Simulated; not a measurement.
# TaN (Fm-3m): free strain along [-110] against strain, fitted and tested on a withheld row

System: TaN (Fm-3m), 1 N and 1 Ta in the cell. From the study “TaN (Fm-3m) under uniaxial strain along [110]”.

Method: DFT LDA, scalar-relativistic, plane waves, PAW; PAW set soft_1. Settings shared by all rows: cutoff 420 eV, 16×16×16 k-mesh. Spin-orbit coupling is left out, which can matter for the heavy elements here. The PAW files were made for PBE; the program adapts parts of them to the functional of the run, but their partial waves stay those of PBE, an approximation that was not tested in this session. Only the zone centre was solved, so an instability at another wavevector cannot show here.

Stress is positive in compression; energies are extrapolated to zero smearing, and E0 is that at rest; the edges not held and the atoms are relaxed in each cell; all runs use 16×16×16 k points and Methfessel-Paxton smearing of 0.2 eV.

The table, with one value held back:

| strain (%) | free strain along [-110] (%) |
| --- | --- |
| -4 | 3.191 |
| -3 | 2.382 |
| -2 | 1.574 |
| -1 | 0.800 |
| 0 | 0.000 |
| 1 | -0.758 |
| 2 | -1.412 |
| 3 | ? |
| 4 | -2.643 |

Q: Fit the rows given and predict the free strain along [-110] at strain = 3 %.

**Law.** A free edge answers a strain in proportion at first, so a cubic holds the ratio and its change. In symbols, y = c0 + c1 x + c2 x² + c3 x³, both in %, with free strain along [-110] in %.

**Fit.** Least squares on 8 rows gives c0 = 0.0062461, c1 = -0.76018, c2 = 0.016793 and c3 = 0.0019609.

| strain (%) | computed | fit | computed − fit |
| --- | --- | --- | --- |
| -4 | 3.191 | 3.1902 | 0.0008 |
| -3 | 2.382 | 2.3850 | -0.0030 |
| -2 | 1.574 | 1.5781 | -0.0041 |
| -1 | 0.800 | 0.7813 | 0.0187 |
| 0 | 0.000 | 0.0062 | -0.0062 |
| 1 | -0.758 | -0.7352 | -0.0228 |
| 2 | -1.412 | -1.4313 | 0.0193 |
| 4 | -2.643 | -2.6403 | -0.0027 |

At zero strain the ratio is −c1 = 0.76, the Poisson ratio for this pair of directions.

**Prediction.** At strain = 3 % the law predicts -2.0702 %. The computed value is -2.036 %, 0.0342 above the prediction (1.7 % of it). The row lies between fitted rows, so this is an interpolation. The miss is 2.7 times the rms residual of the fit, 0.0128.

Wall times in the study that this comes from, which may hold more runs than are used here (LDA, TaN, 2 atoms, k-mesh 16×16×16, cutoff 420 eV), all on 4 threads of Arm Neoverse V1, shared host:

| run | runs | wall time |
| --- | --- | --- |
| cell relaxation | 10 | 3.3 to 25 s each |
| DFPT phonons | 9 | 8.4 to 37 s each |

[Hosts, paths, dates, database ids (printed as entryN), source tags and the programs' standing remarks are cut or masked in the printed files.]
